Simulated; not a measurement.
# I_S in SrAl2S4 (Cccm): charge-transition levels and formation energies

Aim: at which Fermi levels does I_S in SrAl2S4 (Cccm) change its charge? The model is a cell of 56 host atoms with 1 S taken out and 1 I put in.

Program: an electronic-structure code. Level of theory: place-levels on PBEsol runs: charge-transition levels and formation energies with image-charge correction and potential alignment at the atomic sites. Results are calculated unless marked as measured.

## (1) Starting point

The cell holds 56 atoms: 8 Sr, 16 Al, 31 S and 1 I. Cell: a = 14.695 Å, b = 11.978 Å, c = 11.937 Å, α = 75.8°, β = 52.2°, γ = 52.0°. It derives from SrAl2S4 (space group Cccm). Nearest the centre at fractional (0.324, 0.676, 0.591): I26 at 0.00 Å, Al13 at 2.25 Å, Al10 at 2.29 Å, Sr6 at 3.07 Å, Sr2 at 3.07 Å, S30 at 3.27 Å, S29 at 3.42 Å, S31 at 3.63 Å.

The host's dielectric constants go in as inputs: (5.15, 4.65, 4.64) for the electrons alone, (9.32, 8.46, 7.92) with the ions, from a response run on this crystal (DFPT, PBEsol) at that run's own cell.

The cell's shortest repeat is 11.8 Å.

## (2) Charge states

A transition level is the Fermi level at which two charge states cost the same, so each charge needs its own total energy, at its own relaxed structure.

Each atom starts 0.05 Å or so off its site in a random direction: a symmetric start keeps its symmetry, and would miss off-centre moves and Jahn–Teller distortions. Forces are taken at one point at (¼, ¼, ¼). The cell holds 1 electron fewer than the neutral one, with a uniform background that keeps it neutral on the whole.

The sampling was tested on the host first: at the k-points planned (1x1x1 shifted 0.25 0.25 0.25) its energy lies 0.001 eV an atom from the dense-mesh value, under the bound of 0.02 eV set for this test; that bounds the host's error, not the defect's.

One state's input; the others differ in charge, spin, start and seed, and in occupations where the table says so.

qp1.relax/input.yaml reads:

```yaml
crystal:
  lattice:
    - [0.0, 10.36681709, 10.41477452]
    - [5.91708563, 0.0, 10.41477452]
    - [5.91708563, 10.36681709, 0.0]
  atoms:
    - { symbol: Sr, position: [0.375, 0.875, 0.125] }
    - { symbol: Sr, position: [0.375, 0.875, 0.625] }
[... 3 atom lines left out ...]
    - { symbol: Sr, position: [0.125, 0.625, 0.875] }
[... 3 atom lines left out ...]
    - { symbol: Al, position: [0.11860939, 0.88139061, 0.61981368] }
    - { symbol: Al, position: [0.61860939, 0.38139061, 0.11981368] }
    - { symbol: Al, position: [0.61860939, 0.38139061, 0.61981368] }
    - { symbol: Al, position: [0.38139061, 0.61860939, 0.38018632] }
    - { symbol: Al, position: [0.38139061, 0.61860939, 0.88018632] }
[... 1 atom line left out ...]
    - { symbol: Al, position: [0.88139061, 0.11860939, 0.88018632] }
[... 9 atom lines left out ...]
    - { symbol: I, position: [0.32363615, 0.67636385, 0.59106717] }
[... 2 atom lines left out ...]
    - { symbol: S, position: [0.17636385, 0.82363615, 0.40893283] }
    - { symbol: S, position: [0.17636385, 0.82363615, 0.90893283] }
    - { symbol: S, position: [0.67636385, 0.32363615, 0.40893283] }
[... 9 atom lines left out ...]
    - { symbol: S, position: [0.41743096, 0.91743096, 0.33256904] }
[... 4 atom lines left out ...]
    - { symbol: S, position: [0.08256904, 0.08256904, 0.66743096] }
    - { symbol: S, position: [0.58256904, 0.58256904, 0.16743096] }
    - { symbol: S, position: [0.58256904, 0.58256904, 0.66743096] }
[... 1 atom line left out ...]
    - { symbol: S, position: [0.08256904, 0.58256904, 0.66743096] }
[... 2 atom lines left out ...]
    - { symbol: S, position: [0.41743096, 0.41743096, 0.33256904] }
    - { symbol: S, position: [0.41743096, 0.41743096, 0.83256904] }
[... 1 atom line left out ...]
    - { symbol: S, position: [0.91743096, 0.91743096, 0.83256904] }
  host:
    repeats: [1, 1, 1]
    atoms:
      - { symbol: Sr, position: [0.375, 0.875, 0.125] }
      - { symbol: Sr, position: [0.375, 0.875, 0.625] }
      # ... 54 more atoms of the perfect host
total_charge: 1
basis:
  ecutwfc: 420
  xc_grid: 2
hamiltonian:
  xc: pbesol
kpoints:
  mp_grid: { grid: [1, 1, 1], shift: [0.25, 0.25, 0.25] }
scf:
  occupations: { method: fixed }
  max_iter: 80
output:
  forces: true
  charged_corrections:
    epsilon: [5.15, 4.65, 4.64]
    static_epsilon: [9.32, 8.46, 7.92]
    defect_position: [0.323636, 0.676364, 0.591067]
relax:
  f_tol: 0.02
  max_steps: 80
  random_displacement: { amplitude: 0.05, seed: 458 }
checkpoint:
  write: "../qp1.relax.run"
  compress: false
  write_wavefunctions: true
  write_every: 100000
```

Run with:

```bash
$ dft run input.yaml --threads 4 --pin off --max-ram 7536MiB --backend cpu --events-out ev --progress --plain --runs-dir out
```

Defect states can disperse in a cell of this size, so the energy is taken again at a 2×2×2 shifted mesh, on the relaxed structure.

The run of this state that the levels use, under PBEsol:

qp1.point/input.yaml reads:

```yaml
crystal:
  checkpoint: "../qp1.relax.run"
  host: checkpoint
total_charge: 1
basis:
  ecutwfc: 420
  xc_grid: 2
hamiltonian:
  xc: pbesol
kpoints:
  mp_grid: { grid: [2, 2, 2], shift: [0.5, 0.5, 0.5] }
scf:
  occupations: { method: fermi_dirac, width: 0.01 }
  max_iter: 80
output:
  forces: true
  eigenvalues: true
  charged_corrections:
    epsilon: [5.15, 4.65, 4.64]
    static_epsilon: [9.32, 8.46, 7.92]
    defect_position: [0.323636, 0.676364, 0.591067]
  eigenstates: { localisation: true }
  populations: true
  band_densities: [{ bands: [v1, v1] }, { bands: [c1, c1] }]
  write_density: true
  write_potential: true
  volumetric_format: npy
checkpoint:
  read: "../qp1.relax.run"
  write: "../qp1.point.run"
  compress: false
  write_wavefunctions: false
  write_every: 100000
```

Relaxations under PBEsol at one point at (¼, ¼, ¼); times on 4 threads of Arm Neoverse V1, shared host:

| charge | moment (μB) | occupations | outcome | steps | largest displacement against the far atoms (Å) | time |
| --- | --- | --- | --- | --- | --- | --- |
| 0 | 1 | fixed | converged | 13 | 0.68 | 5.1 min |
| +1 | 0 | fixed | converged | 7 | 0.40 | 78 s |

Single points under PBEsol at a 2×2×2 shifted mesh; times on 4 threads of Arm Neoverse V1, shared host:

| charge | moment (μB) | occupations | outcome | time |
| --- | --- | --- | --- | --- |
| 0 | 1 | fermi-dirac | converged | 3.3 min |
| +1 | 0 | fermi-dirac | converged | 1.7 min |

Distances (Å) from I26 to the nearest atoms after relaxation with PBEsol:

| charge | moment (μB) | 1. | 2. | 3. | 4. | 5. | 6. |
| --- | --- | --- | --- | --- | --- | --- | --- |
| 0 | 1 | Al 2.57 | Al 3.01 | Sr 3.22 | S 3.22 | Al 3.26 | S 3.48 |
| +1 | 0 | Al 2.60 | Al 2.78 | Sr 3.33 | Sr 3.33 | S 3.35 | S 3.43 |

## (3) Placing the levels, PBEsol

A charged cell interacts with its images and the background, and its potential has another zero than the host's. place-levels removes the first by a point-charge model, screened by the static dielectric constant since the ions have relaxed around the charge, and the second by comparing potentials at atoms far from the defect.

The host is a run of the defect-free crystal in the same cutoffs, grids and k-points, so that basis and sampling errors cancel in part in the differences. Its band edges come from a run of the primitive cell that searches the zone for them. The host is run in a cell of 28 atoms on a matching mesh. Chemical potentials are energies per atom of S (S12 rings, Pnnm, not the stable S8 form) and I (solid I2 (Cmce)), run with the same functional and cutoff.

levels.point.yaml reads:

```yaml
host:
  run: host.point.run
  levels_from: { run: edges.point.run }
states: [q0_M1.point.run, qp1.point.run]
geometry_from:
  q0_M1.point.run: q0_M1.relax.run
  qp1.point.run: qp1.relax.run
  host.point.run: host.relax.run
chemical_potentials:
  S:
    energy: -884.879081
    dataset: "<sha256 of the dataset>"
  I:
    energy: -7432.288513
    dataset: <sha256 of the dataset>
epsilon: [5.15, 4.65, 4.64]
static_epsilon: [9.32, 8.46, 7.92]
vertical:
  - { from: qp1.point.run, to: qp1.point_neutral.run }
```

Run with:

```bash
$ dft place-levels levels.point.yaml -- --threads 4 --pin off --max-ram 7536MiB
```

Numbers of over 12 decimals in the logs are rounded to 6 here.

What it wrote:

```text
[... repeated set-up lines and file paths are left out, and long positions are rounded to six places ...]
(+1/0) 3.338 eV above the valence edge, 0.462 eV under the conduction edge
formation energy of charge +1: +0.048 eV with the Fermi level at the valence edge
formation energy of charge 0: +3.386 eV with the Fermi level at the valence edge
vertical +1 to 0: no energy, since no alignment is typed
  the change from vertical[0].from (qp1.point.run) to vertical[0].to (qp1.point_neutral.run): by its potential at epsilon [5.15, 4.65, 4.64] it stands at 0.248 0.755 0.556, with an rms radius of about 3.8 Å (2.1 2.1 2.5 Å across the planes of the cell's [...]
  edges by pbesol of host.levels_from (edges.point.run), its mesh sampled to repeats of 31.24 Å (the valence edge +0.086 eV and the conduction edge -0.172 eV from those of the host's own run), gap 3.800 eV; the host is sampled to repeats of 23.87 Å
  the defect's cells are sampled to repeats of 23.87 Å, like sampling
  charge +1: -71281.5753 eV with its correction of +0.391 eV, at epsilon [9.32, 8.46, 7.92], aligned at sites: +0.1682 eV, mean over 18 atomic sites at or beyond 5.92 Å from the host's site at [0.3239, 0.6760, 0.5909] by the defect at [0.3236, 0.6764, [...]
  charge 0: +0.000 eV for its dipole among its images, +0.040 omitted
  of states[1] (qp1.point.run): it parts from the run at its places by a charge that spreads by about 2.5 Å along one vector (1.6 Å or more is wide), by its potential at epsilon [5.15, 4.65, 4.64], taken for that of held ions (one typed too small widens it), [...]
  of states[0] (q0_M1.point.run): its displacements don't fall off away from the defect: farther atoms stand 0.042 Å off the host's places. [...]
  of vertical[0].from (qp1.point.run): its displacements don't fall off away from the defect: farther atoms stand 0.041 Å off the host's places. [...]
  vertical[0].to (qp1.point_neutral.run): levels filled in part (TS 0.003 eV): its energy is of no whole electron's
  of vertical[0].to (qp1.point_neutral.run): its displacements don't fall off away from the defect: farther atoms stand 0.041 Å off the host's places. [...]
```

The job ended after 0.24 s (4 threads of Arm Neoverse V1, shared host).

Under PBEsol the gap is 3.80 eV, (+1/0) 3.34 eV.

Levels between the charges placed, in eV above the valence top:

|  | gap (eV) | (+1/0) |
| --- | --- | --- |
| PBEsol | 3.80 | 3.34 |

Corrections by state:

| charge | moment (μB) | image terms and alignment (eV) | band filling (eV) | ε used | over the lowest of its charge, as the program ranks them, band filling apart (eV) |
| --- | --- | --- | --- | --- | --- |
| +1 | 0.0 | 0.391 | - | principal values (7.92, 8.46, 9.32) | 0.000 |
| 0 | 1.0 | 0.000 | - | - | 0.000 |

The charged structures listed were also run neutral, and place-levels reads from each pair, by the potential or the spins, how wide the charge is by which they differ; that can be the carrier of either run.

| charge | rms radius (Å) | spread where it is widest against the cell (Å) | wide from (Å) | reading |
| --- | --- | --- | --- | --- |
| +1 | 3.8 | 2.50 | 1.60 | wide |

The neutral runs of these pairs need not share the spin of the lowest neutral state, and very wide values only mean spread over the cell.

From the program's caveats on the states, each cut to its opening words:

- charge +1: it parts from the run at its places by a charge that spreads by about 2.5 Å along one vector (1.6 Å or more is wide), by its potential at epsilon [5.15, 4.65, [...]
- charge +1: its displacements don't fall off away from the defect: farther atoms stand 0.041 Å off the host's places
- charge 0 (1 μB): its displacements don't fall off away from the defect: farther atoms stand 0.042 Å off the host's places

Chemical potentials of the elements' reference phases, run alike. Formation energies (elemental references), with the Fermi level at the valence top and at the conduction bottom (gap 3.80 eV):

| charge | at valence top (eV) | at conduction bottom (eV) | correction included (eV) |
| --- | --- | --- | --- |
| +1 | 0.05 | 3.85 | 0.39 |
| 0 | 3.39 | 3.39 | 0.00 |

Fermi level (eV), lowest formation energy (eV) and a bar:
```
     0.00       0.05 
     0.35       0.39 ###
     0.69       0.74 ######
     1.04       1.08 #########
     1.38       1.43 ############
     1.73       1.77 ################
     2.07       2.12 ###################
     2.42       2.47 ######################
     2.76       2.81 #########################
     3.11       3.16 ############################
     3.45       3.39 ##############################
     3.80       3.39 ##############################
```

## (4) Effect of the sampling

The relaxations' own energies give the levels at their sampling, for comparison.

levels.relax_mesh.yaml reads:

```yaml
host:
  run: host.relax.run
  levels_from: { run: edges.relax.run }
states: [q0_M1.relax.run, qp1.relax.run]
chemical_potentials:
  S:
    energy: -884.879081
    dataset: "<sha256 of the dataset>"
  I:
    energy: -7432.288513
    dataset: <sha256 of the dataset>
```

Run with:

```bash
$ dft place-levels levels.relax_mesh.yaml -- --threads 4 --pin off --max-ram 7536MiB
```

What it wrote:

```text
(+1/0) 3.328 eV above the valence edge, 0.473 eV under the conduction edge
formation energy of charge +1: +0.040 eV with the Fermi level at the valence edge
formation energy of charge 0: +3.367 eV with the Fermi level at the valence edge
  edges by pbesol of host.levels_from (edges.relax.run), its mesh sampled to repeats of 31.24 Å (the valence edge +0.116 eV and the conduction edge -0.173 eV from those of the host's own run), gap 3.800 eV; the host is sampled to repeats of 11.94 Å
[... the lines on each state left out ...]
```

It took 0.11 s on 4 threads.

Levels between neighbouring charges, in eV above the valence top:

|  | gap (eV) | (+1/0) |
| --- | --- | --- |
| one point at (¼, ¼, ¼) | 3.80 | 3.33 |
| a 2×2×2 shifted mesh | 3.80 | 3.34 |

Going from one point at (¼, ¼, ¼) to a 2×2×2 shifted mesh moves the levels that carry no band-filling term by up to 0.01 eV and formation energies against the elements by up to 0.02 eV.

## (5) place-levels, LDA

LDA on the same structure is run to see how far the result rests on the functional, though not on the errors that semilocal functionals share; the sampling changes too, to one point at (¼, ¼, ¼), so differences hold both changes.

qp1.lda/input.yaml, as its differences from qp1.point/input.yaml of step 2:

```diff
@@ -8,5 +8,5 @@
 hamiltonian:
-  xc: pbesol
+  xc: lda
 kpoints:
-  mp_grid: { grid: [2, 2, 2], shift: [0.5, 0.5, 0.5] }
+  mp_grid: { grid: [1, 1, 1], shift: [0.25, 0.25, 0.25] }
 scf:
@@ -27,5 +27,5 @@
   volumetric_format: npy
+  elf: true
 checkpoint:
-  read: "../qp1.relax.run"
-  write: "../qp1.point.run"
+  write: "../qp1.lda.run"
   compress: false
```

Elapsed: 24 s, on 4 threads; peak memory 1.8 GiB.

levels.lda.yaml reads:

```yaml
host:
  run: host.lda.run
  levels_from: { run: edges.lda.run }
states: [q0_M1.lda.run, qp1.lda.run]
geometry_from:
  q0_M1.lda.run: q0_M1.relax.run
  qp1.lda.run: qp1.relax.run
  host.lda.run: host.relax.run
chemical_potentials:
  S:
    energy: -869.479588
    dataset: "<sha256 of the dataset>"
  I:
    energy: -7355.860241
    dataset: <sha256 of the dataset>
```

Run with:

```bash
$ dft place-levels levels.lda.yaml -- --threads 4 --pin off --max-ram 7536MiB
```

What it wrote:

```text
(+1/0) 3.347 eV above the valence edge, 0.325 eV under the conduction edge
formation energy of charge +1: -0.058 eV with the Fermi level at the valence edge
formation energy of charge 0: +3.289 eV with the Fermi level at the valence edge
  edges by lda of host.levels_from (edges.lda.run), its mesh sampled to repeats of 31.24 Å (the valence edge +0.118 eV and the conduction edge -0.170 eV from those of the host's own run), gap 3.672 eV; the host is sampled to repeats of 11.94 Å
[... the lines on each state left out ...]
```

It took 0.18 s on 4 threads.

Under LDA the gap is 3.67 eV, (+1/0) 3.35 eV.

## (6) Another choice

The levels are placed again with one choice changed, to see how much they rest on it.

levels.try0.yaml is levels.point.yaml with these lines changed:

```diff
-static_epsilon: [9.32, 8.46, 7.92]
+static_epsilon: [5.15, 4.65, 4.64]
```

Run with:

```bash
$ dft place-levels levels.try0.yaml -- --threads 4 --pin off --max-ram 7536MiB
```

What it wrote:

```text
(+1/0) 3.226 eV above the valence edge, 0.575 eV under the conduction edge
formation energy of charge +1: +0.161 eV with the Fermi level at the valence edge
formation energy of charge 0: +3.386 eV with the Fermi level at the valence edge
vertical +1 to 0: no energy, since no alignment is typed
[...]
[... the lines on each state left out ...]
```

Elapsed: 0.24 s, on 4 threads of Arm Neoverse V1, shared host.

The change: the electronic dielectric constant for relaxed ions.

Levels in eV above the valence top; the changed ones are not the defect's:

|  | gap (eV) | (+1/0) |
| --- | --- | --- |
| changed | 3.80 | 3.23 |
| as set up | 3.80 | 3.34 |

The largest shift is 0.11 eV.

## (7) Side by side

Levels between neighbouring charges, in eV above each run's own valence top:

|  | gap (eV) | (+1/0) | CPU time a state at this stage (restarts are quicker than cold starts) |
| --- | --- | --- | --- |
| PBEsol, 2×2×2 shifted mesh | 3.80 | 3.34 | 9.2 min |
| LDA on PBEsol structures, (¼, ¼, ¼) | 3.67 | 3.35 | 2.7 min |

## (8) Summary of results

```
gap of the host                                                             : 3.80 eV (PBEsol)
level (plus 1/0)                                                            : 3.34 eV above the valence top
lowest of the charges placed, just above the valence top (0.02 eV)          : +1
lowest of the charges placed, just below the conduction bottom (0.02 eV)    : 0
lowest formation energy at mid-gap of the charges run, elemental references : 1.95 eV
```

What this shows: Of the charges placed (0 and +1), the lowest changes at 3.34 eV (+1/0) above the valence top, in a gap of 3.80 eV. Charges above +1 and below 0 were not placed, so these runs say nothing of levels that involve them. States placed: +1 at 0 μB; 0 at 1 μB. Other spin states or structures, where not listed, weren't placed. I is taken at its element; compounds, which aren't counted here, bound the chemical potentials and would shift these formation energies. Going from one point at (¼, ¼, ¼) to a 2×2×2 shifted mesh moves the levels that carry no band-filling term by up to 0.01 eV and formation energies against the elements by up to 0.02 eV. Limits: PBEsol makes the gap too small and tends to spread out bound carriers; spin–orbit coupling, which can matter with heavy atoms, is left out.

[Logs are printed without paths, hosts, clocks, repeated set-up lines and the standing remarks that a program may print on its own settings, such as how far it seeks lower states.]

[Hosts, paths, dates, database ids (printed as entryN), source tags and the programs' standing remarks are cut or masked in the printed files.]

[Where a table of states has a column of steps, it counts the stored structures, which are thinned; the runs took as many ionic steps or more.]

[A defect's name tells the site on which it was built; relaxed atoms can leave that site.]

[For some hosts the program warned that the k-mesh of the response run may be too coarse for force constants and the static dielectric constant; such warnings are not shown here.]
